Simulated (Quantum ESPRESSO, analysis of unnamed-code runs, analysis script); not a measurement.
## V_O in Al2O3 (R-3c): levels at two cutoffs (Quantum ESPRESSO)

Aim: the levels and formation energies of V_O in Al2O3 (R-3c), first at a low plane-wave cutoff, which gives cheap structures, then at a higher one. The model is a cell of 80 host atoms with 1 O taken out.

Calculated with Quantum ESPRESSO 7.5; two cutoffs on one cell.

## (1) The structure

The cell holds 79 atoms: 32 Al and 47 O. Cell: a = 10.147 Å, b = 10.147 Å, c = 10.147 Å, α = 55.4°, β = 55.4°, γ = 55.4°. It derives from Al2O3 (space group R-3c). Nearest the centre at fractional (0.625, 0.278, 0.472): Al2 at 1.84 Å, Al41 at 1.84 Å, Al52 at 1.95 Å, Al53 at 1.95 Å, O79 at 2.50 Å, O16 at 2.50 Å, O57 at 2.59 Å, O18 at 2.59 Å.

Structure file:

```xyz
79
Lattice="4.7131 2.7211 8.5647 -4.7131 2.7211 8.5647 0.0000 -5.4422 8.5647" Properties=species:S:1:pos:R:3 pbc="T T T"
Al    0.0000    0.0000    8.3236
Al    0.0000    0.0000   10.9469
Al    0.0000    0.0000    1.9001
Al    0.0000    0.0000    4.5234
O     0.9151   -1.3605    5.3529
O     1.6358    0.1122    7.4941
O    -1.6358   -0.1122    5.3529
O     0.7207    1.4727    5.3529
O    -0.7207   -1.4727    7.4941
O    -0.9151    1.3605    7.4941
Al    0.0000   -2.7211   12.6060
Al    0.0000   -2.7211   15.2292
Al    0.0000   -2.7211    6.1825
Al    0.0000   -2.7211    8.8057
O     0.9151   -4.0816    9.6353
O     1.6358   -2.6089   11.7764
O    -1.6358   -2.8333    9.6353
O     0.7207   -1.2483    9.6353
O    -0.7207   -4.1938   11.7764
O    -0.9151   -1.3605   11.7764
Al   -2.3565    1.3605   12.6060
Al   -2.3565    1.3605   15.2292
Al   -2.3565    1.3605    6.1825
Al   -2.3565    1.3605    8.8057
O    -1.4415    0.0000    9.6353
O    -0.7207    1.4727   11.7764
O    -3.9923    1.2483    9.6353
O    -1.6358    2.8333    9.6353
O    -3.0773   -0.1122   11.7764
O    -3.2716    2.7211   11.7764
Al   -2.3565   -1.3605   16.8883
Al   -2.3565   -1.3605   19.5116
Al   -2.3565   -1.3605   10.4648
Al   -2.3565   -1.3605   13.0880
O    -1.4415   -2.7211   13.9176
O    -0.7207   -1.2483   16.0588
O    -3.9923   -1.4727   13.9176
O    -1.6358    0.1122   13.9176
O    -3.0773   -2.8333   16.0588
O    -3.2716    0.0000   16.0588
Al    2.3565    1.3605   12.6060
Al    2.3565    1.3605   15.2292
Al    2.3565    1.3605    6.1825
Al    2.3565    1.3605    8.8057
O     3.2716    0.0000    9.6353
O     3.9923    1.4727   11.7764
O     0.7207    1.2483    9.6353
O     3.0773    2.8333    9.6353
O     1.4415    2.7211   11.7764
Al    2.3565   -1.3605   16.8883
Al    2.3565   -1.3605   19.5116
Al    2.3565   -1.3605   10.4648
Al    2.3565   -1.3605   13.0880
O     3.2716   -2.7211   13.9176
O     3.9923   -1.2483   16.0588
O     0.7207   -1.4727   13.9176
O     3.0773    0.1122   13.9176
O     1.6358   -2.8333   16.0588
O     1.4415    0.0000   16.0588
Al    0.0000    2.7211   16.8883
Al    0.0000    2.7211   19.5116
Al    0.0000    2.7211   10.4648
Al    0.0000    2.7211   13.0880
O     0.9151    1.3605   13.9176
O     1.6358    2.8333   16.0588
O    -1.6358    2.6089   13.9176
O     0.7207    4.1938   13.9176
O    -0.7207    1.2483   16.0588
O    -0.9151    4.0816   16.0588
Al    0.0000    0.0000   21.1707
Al    0.0000    0.0000   23.7939
Al    0.0000    0.0000   14.7472
Al    0.0000    0.0000   17.3704
O     0.9151   -1.3605   18.1999
O     1.6358    0.1122   20.3411
O    -1.6358   -0.1122   18.1999
O     0.7207    1.4727   18.1999
O    -0.7207   -1.4727   20.3411
O    -0.9151    1.3605   20.3411
```

The host's dielectric constants go in as inputs: (3.30, 3.30, 3.26) along x, y and z for the electrons alone, (9.71, 9.71, 11.85) along x, y and z with the ions, from a response run on this crystal (DFPT, PBEsol, ph.x of Quantum ESPRESSO) at that run's own cell.

The relaxed host is scaled by −1.4 % along all axes; the dielectric constants are those of the unstrained host.

The cell's shortest repeat is 9.4 Å.

## (2) The charge states at 27 Ry

Each charge needs its own total energy at its own relaxed structure. The atoms start from small random displacements, which break the symmetry of the ideal sites. A uniform background keeps charged cells neutral.

Method: Quantum ESPRESSO plane-wave DFT, PBEsol, GBRV 1.5 PBEsol potentials. One state in full; the table below says how the others differ.

pw.in reads:

```
&CONTROL
  calculation = 'relax'
  prefix = 'pwscf'
  outdir = './tmp'
  pseudo_dir = './pseudo'
  tprnfor = .true.
  disk_io = 'low'
  nstep = 70
  forc_conv_thr = 0.00097
  etot_conv_thr = 0.0001
/
&SYSTEM
  ibrav = 0
  nat = 79
  ntyp = 2
  ecutwfc = 27
  ecutrho = 216
  nbnd = 192
  occupations = 'fixed'
  tot_charge = 2
  nosym = .true.
/
&ELECTRONS
  conv_thr = 8d-08
  electron_maxstep = 100
  mixing_beta = 0.5
/
&IONS
  ion_dynamics = 'bfgs'
/
ATOMIC_SPECIES
Al    26.9815 al_pbesol_v1.uspp.F.UPF
O     15.9990 o_pbesol_v1.2.uspp.F.UPF
CELL_PARAMETERS angstrom
   4.7130616106    2.7210874416    8.5646766432
  -4.7130616106    2.7210874416    8.5646766432
   0.0000000000   -5.4421748834    8.5646766432
ATOMIC_POSITIONS crystal
Al     0.3270372256    0.3260620292    0.3244102285
Al     0.4298526644    0.4198731506    0.4269394283
[... 13 atom lines left out ...]
O      0.4730212231    0.1205122878    0.7764552432
[... 1 atom line left out ...]
O      0.3778789007    0.2249955209    0.5275910622
[... 22 atom lines left out ...]
Al     0.8266183640    0.3182271768    0.3278769383
[... 3 atom lines left out ...]
O      0.7217252560    0.0295095230    0.3695268565
[... 1 atom line left out ...]
O      0.5289601205    0.3801833527    0.2168895253
[... 4 atom lines left out ...]
Al     0.5771781500    0.0711942524    0.5696304110
Al     0.6802351080    0.1733474141    0.6715928046
[... 2 atom lines left out ...]
O      0.5244977579    0.3718073412    0.7278608578
O      0.8735548308    0.2173037102    0.5294447036
[... 6 atom lines left out ...]
O      0.7225153440    0.5259070022    0.3805697016
[... 14 atom lines left out ...]
O      0.7734134871    0.9710738673    0.6253738373
K_POINTS crystal
1
0.25 0.25 0.25 1.0
```

pp_potential.in reads:

```
&INPUTPP
  prefix = 'pwscf'
  outdir = './tmp'
  filplot = 'potential.dat'
  plot_num = 11
/
&PLOT
  nfile = 1
  filepp(1) = 'potential.dat'
  iflag = 3
  output_format = 6
  fileout = 'potential.cube'
/
```

On the command line:

```console
$ OMP_NUM_THREADS=1 mpirun -n 2 pw.x -in pw.in > pw.out
$ OMP_NUM_THREADS=1 mpirun -n 2 pp.x -in pp_potential.in > pp_potential.out
```

Log:

```text
[shortened: banners, details of potentials and solvers, and blank lines are left out]
     bravais-lattice index     =            0
     lattice parameter (alat)  =      19.1759  a.u.
     unit-cell volume          =    4447.3820 (a.u.)^3
     number of atoms/cell      =           79
     number of atomic types    =            2
     number of electrons       =       376.00
     number of Kohn-Sham states=          192
     kinetic-energy cutoff     =      27.0000  Ry
     charge density cutoff     =     216.0000  Ry
     scf convergence threshold =      8.0E-08
     mixing beta               =       0.5000
     number of iterations used =            8  plain     mixing
     energy convergence thresh.=      1.0E-04
     force convergence thresh. =      9.7E-04
     Exchange-correlation= SLA  PW   PSX  PSC
                           (   1   4  10   8   0   0   0)
     nstep                     =           70
     crystal axes: (cart. coord. in units of alat)
               a(1) = (   0.464457   0.268155   0.844022 )
[...]
total energy              =   -1738.92966383 Ry
     estimated scf accuracy    <          2.5E-09 Ry
     iteration #  6     ecut=    27.00 Ry     beta= 0.50
[...]
k = 0.0000 0.0000 0.2962 ( 10542 PWs)   bands (ev):
   -11.4963 -10.9652 -10.5819 -10.5100 -10.4333 -10.4069 -10.3619 -10.3449
[...]
highest occupied, lowest unoccupied level (ev):     7.8403   11.4609
!    total energy              =   -1738.92966383 Ry
     estimated scf accuracy    <          1.6E-10 Ry
[...]
convergence has been achieved in   6 iterations
     Forces acting on atoms (cartesian axes, Ry/au):
     atom    1 type  1   force =    -0.00010531   -0.00017670   -0.00016078
[...]
Total force =     0.004326     Total SCF correction =     0.000032
[...]
bfgs converged in  13 scf cycles and  12 bfgs steps
[...]
End of BFGS Geometry Optimization
     Final energy             =   -1738.9296638266 Ry
[...]
ATOMIC_POSITIONS (crystal)
Al               0.3226332238        0.3213984549        0.3212740000
[...]
JOB DONE.
```

Wall time 12 min (2 MPI ranks of Arm Neoverse V1, shared host); peak memory 1.2 GiB.

The runs, on 2 MPI ranks of Arm Neoverse V1, shared host:

```
charge  moment held (μB)                k-points  occupations    outcome  force calls  largest force component (eV/Å)     time
     0           no spin  one point at (¼, ¼, ¼)        fixed  converged           11                           0.024  9.9 min
    +2           no spin  one point at (¼, ¼, ¼)        fixed  converged           13                           0.019   12 min
    +1                 1  one point at (¼, ¼, ¼)        fixed  converged           11                           0.025   22 min
```

## (3) The charge states at 40 Ry

Each charge needs its own total energy at its own relaxed structure. These runs start from structures relaxed at a lower cutoff in the same cell. A uniform background keeps charged cells neutral.

Method: Quantum ESPRESSO plane-wave DFT, PBEsol, GBRV 1.5 PBEsol potentials. One state in full; the table below says how the others differ.

pw.in reads:

```
&CONTROL
  calculation = 'relax'
  prefix = 'pwscf'
  outdir = './tmp'
  pseudo_dir = './pseudo'
  tprnfor = .true.
  disk_io = 'low'
  nstep = 70
  forc_conv_thr = 0.00097
  etot_conv_thr = 0.0001
/
&SYSTEM
  ibrav = 0
  nat = 79
  ntyp = 2
  ecutwfc = 40
  ecutrho = 324
  nbnd = 192
  occupations = 'fixed'
  tot_charge = 2
  nosym = .true.
/
&ELECTRONS
  conv_thr = 8d-08
  electron_maxstep = 100
  mixing_beta = 0.5
/
&IONS
  ion_dynamics = 'bfgs'
/
ATOMIC_SPECIES
Al    26.9815 al_pbesol_v1.uspp.F.UPF
O     15.9990 o_pbesol_v1.2.uspp.F.UPF
CELL_PARAMETERS angstrom
   4.7130616106    2.7210874416    8.5646766432
  -4.7130616106    2.7210874416    8.5646766432
   0.0000000000   -5.4421748834    8.5646766432
ATOMIC_POSITIONS crystal
Al     0.3226332238    0.3213984549    0.3212740000
Al     0.3991232235    0.4444652608    0.4186788938
[... 13 atom lines left out ...]
O      0.4794760987    0.1298325578    0.7640618383
[... 1 atom line left out ...]
O      0.3806461165    0.2248190832    0.5265630319
[... 22 atom lines left out ...]
Al     0.8524816370    0.3303678084    0.3046533763
[... 3 atom lines left out ...]
O      0.7189827230    0.0366725239    0.3772778380
[... 1 atom line left out ...]
O      0.5293383991    0.3745206021    0.2287780758
[... 4 atom lines left out ...]
Al     0.5689373934    0.0554850678    0.5836424266
Al     0.6827241661    0.1653649260    0.6936701019
[... 2 atom lines left out ...]
O      0.5327141211    0.3718198475    0.7123022421
O      0.8709448378    0.2225816854    0.5241808528
[... 6 atom lines left out ...]
O      0.7223088426    0.5203874394    0.3745842642
[... 14 atom lines left out ...]
O      0.7722270643    0.9849311025    0.6192771587
K_POINTS crystal
1
0.25 0.25 0.25 1.0
```

pp_potential.in is that of step 2.

Log:

```text
[shortened: banners, details of potentials and solvers, and blank lines are left out]
[banner, memory and clock lines left out]
     bravais-lattice index     =            0
     lattice parameter (alat)  =      19.1759  a.u.
     unit-cell volume          =    4447.3820 (a.u.)^3
     number of atoms/cell      =           79
     number of atomic types    =            2
     number of electrons       =       376.00
     number of Kohn-Sham states=          192
     kinetic-energy cutoff     =      40.0000  Ry
     charge density cutoff     =     324.0000  Ry
     scf convergence threshold =      8.0E-08
     mixing beta               =       0.5000
     number of iterations used =            8  plain     mixing
     energy convergence thresh.=      1.0E-04
     force convergence thresh. =      9.7E-04
     Exchange-correlation= SLA  PW   PSX  PSC
                           (   1   4  10   8   0   0   0)
     nstep                     =           70
     crystal axes: (cart. coord. in units of alat)
[...]
energy             new  =   -1740.1809697755 Ry
     new trust radius        =       0.0026679420 bohr
[...]
ATOMIC_POSITIONS (crystal)
Al               0.3226188713        0.3214030010        0.3212886110
[...]
Self-consistent Calculation
[...]
k = 0.0000 0.0000 0.2962 ( 18945 PWs)   bands (ev):
   -11.4514 -10.9179 -10.5317 -10.4592 -10.3824 -10.3562 -10.3104 -10.2933
[...]
highest occupied, lowest unoccupied level (ev):     7.8393   11.4492
!    total energy              =   -1740.18119141 Ry
[...]
convergence has been achieved in   6 iterations
     Forces acting on atoms (cartesian axes, Ry/au):
     atom    1 type  1   force =    -0.00000899    0.00000948    0.00011707
[...]
Total force =     0.003052     Total SCF correction =     0.000047
[...]
bfgs converged in   3 scf cycles and   2 bfgs steps
[...]
End of BFGS Geometry Optimization
     Final energy             =   -1740.1811914110 Ry
[...]
ATOMIC_POSITIONS (crystal)
Al               0.3226089266        0.3214051699        0.3213152893
```

Run time: 5.5 min. Hardware: 2 MPI ranks; peak memory 2 GiB.

The runs, on 2 MPI ranks of Arm Neoverse V1, shared host:

```
charge  moment held (μB)                k-points  occupations    outcome  force calls  largest force component (eV/Å)     time
     0           no spin  one point at (¼, ¼, ¼)        fixed  converged            3                           0.014  5.6 min
    +2           no spin  one point at (¼, ¼, ¼)        fixed  converged            3                           0.016  5.5 min
    +1                 1  one point at (¼, ¼, ¼)        fixed  converged            3                           0.017   12 min
```

## (4) Corrections

A charged cell interacts with its periodic copies and the background. The energy of a point charge, screened by the host's static dielectric constant, removes the leading part. The potential at far atoms (Gaussian weight of 0.7 Å), less the host's and less the model's, gives a shift, which enters times the charge. Each cutoff has its own host run, band edges and elemental references.

The cutoff of 27 Ry, by state, in eV:

```
charge  moment (μB)  energy over the host, electrons at the valence top  point-charge term  shift at far sites  its spread  correction
     0            0                                             442.818              0.000              -0.105       0.022       0.000
    +1            1                                             440.129              0.230              -0.150       0.030       0.081
    +2            0                                             437.496              0.921              -0.195       0.080       0.532
```

The cutoff of 40 Ry, by state, in eV:

```
charge  moment (μB)  energy over the host, electrons at the valence top  point-charge term  shift at far sites  its spread  correction
     0            0                                             443.187              0.000              -0.104       0.022       0.000
    +1            1                                             440.461              0.230              -0.149       0.031       0.081
    +2            0                                             437.795              0.921              -0.193       0.079       0.535
```

## (5) Side by side

Gap and levels in eV, each from its own valence top; in brackets without the correction:

| cutoff | gap | (+2/+1) | (+1/0) |
| --- | --- | --- | --- |
| 27 Ry | 6.420 | 2.181 (2.633) | 2.609 (2.690) |
| 40 Ry | 6.512 | 2.212 (2.665) | 2.645 (2.726) |

Formation energies in eV, Fermi level at the valence top, the exchanged atoms taken from or given to their elements:

```
charge  27 Ry  40 Ry  difference
    +2  1.971  1.881      -0.090
    +1  4.152  4.092      -0.060
     0  6.761  6.737      -0.024
```

## (6) Summary of results

| Property | Result |
| --- | --- |
| difference in the gap | 0.092 eV |
| largest difference in a level | 0.036 eV |
| largest difference in a formation energy | 0.090 eV |

**Reading.** The corrected levels differ by at most 0.036 eV, at (+1/0), the gaps by 0.092 eV and the formation energies by 0.090 eV. The cutoff of 27 Ry gives (+2/+1) at 2.18 and (+1/0) at 2.61 eV above the valence top, in a gap of 6.42 eV (charges 0 to +2 were run). The cutoff of 40 Ry gives (+2/+1) at 2.21 and (+1/0) at 2.65 eV above the valence top, in a gap of 6.51 eV (charges 0 to +2 were run). From the first structures the second relaxations gained at most 0.003 eV. The remarks that follow take the numbers of the cutoff of 40 Ry. The cell is strained by -1.40 % along each axis, and the dielectric constants are those of the unstrained crystal. The potential shift scatters over the far sites; times the charge that is up to 0.16 eV, a measure of how far the corrections hold. Under Al-rich conditions the lowest formation energy of the charges run is negative for Fermi levels from 0.00 to 1.63 eV. The elemental reference is the O2 molecule, taken at 0 K, with no correction of the binding and no zero-point energy. Core time for the states listed: 88 min with the cutoff of 27 Ry, from displaced ideal sites, 46 min with the cutoff of 40 Ry from relaxed ones, on shared hosts. Two cutoffs alone don't show that the higher one is converged. What this leaves open: one k-point off the zone centre stands for the whole zone; PBEsol makes the gap too small and tends to spread out bound carriers.

[Logs are printed without paths, hosts, clocks, repeated set-up lines and the standing remarks that a program may print on its own settings, such as how far it seeks lower states.]

[Hosts, paths, dates, database ids (printed as entryN), source tags and the programs' standing remarks are cut or masked in the printed files.]

[Where a table of states has a column of steps, it counts the stored structures, which are thinned; the runs took as many ionic steps or more.]

[For some hosts the program warned that the k-mesh of the response run may be too coarse for force constants and the static dielectric constant; such warnings are not shown here.]
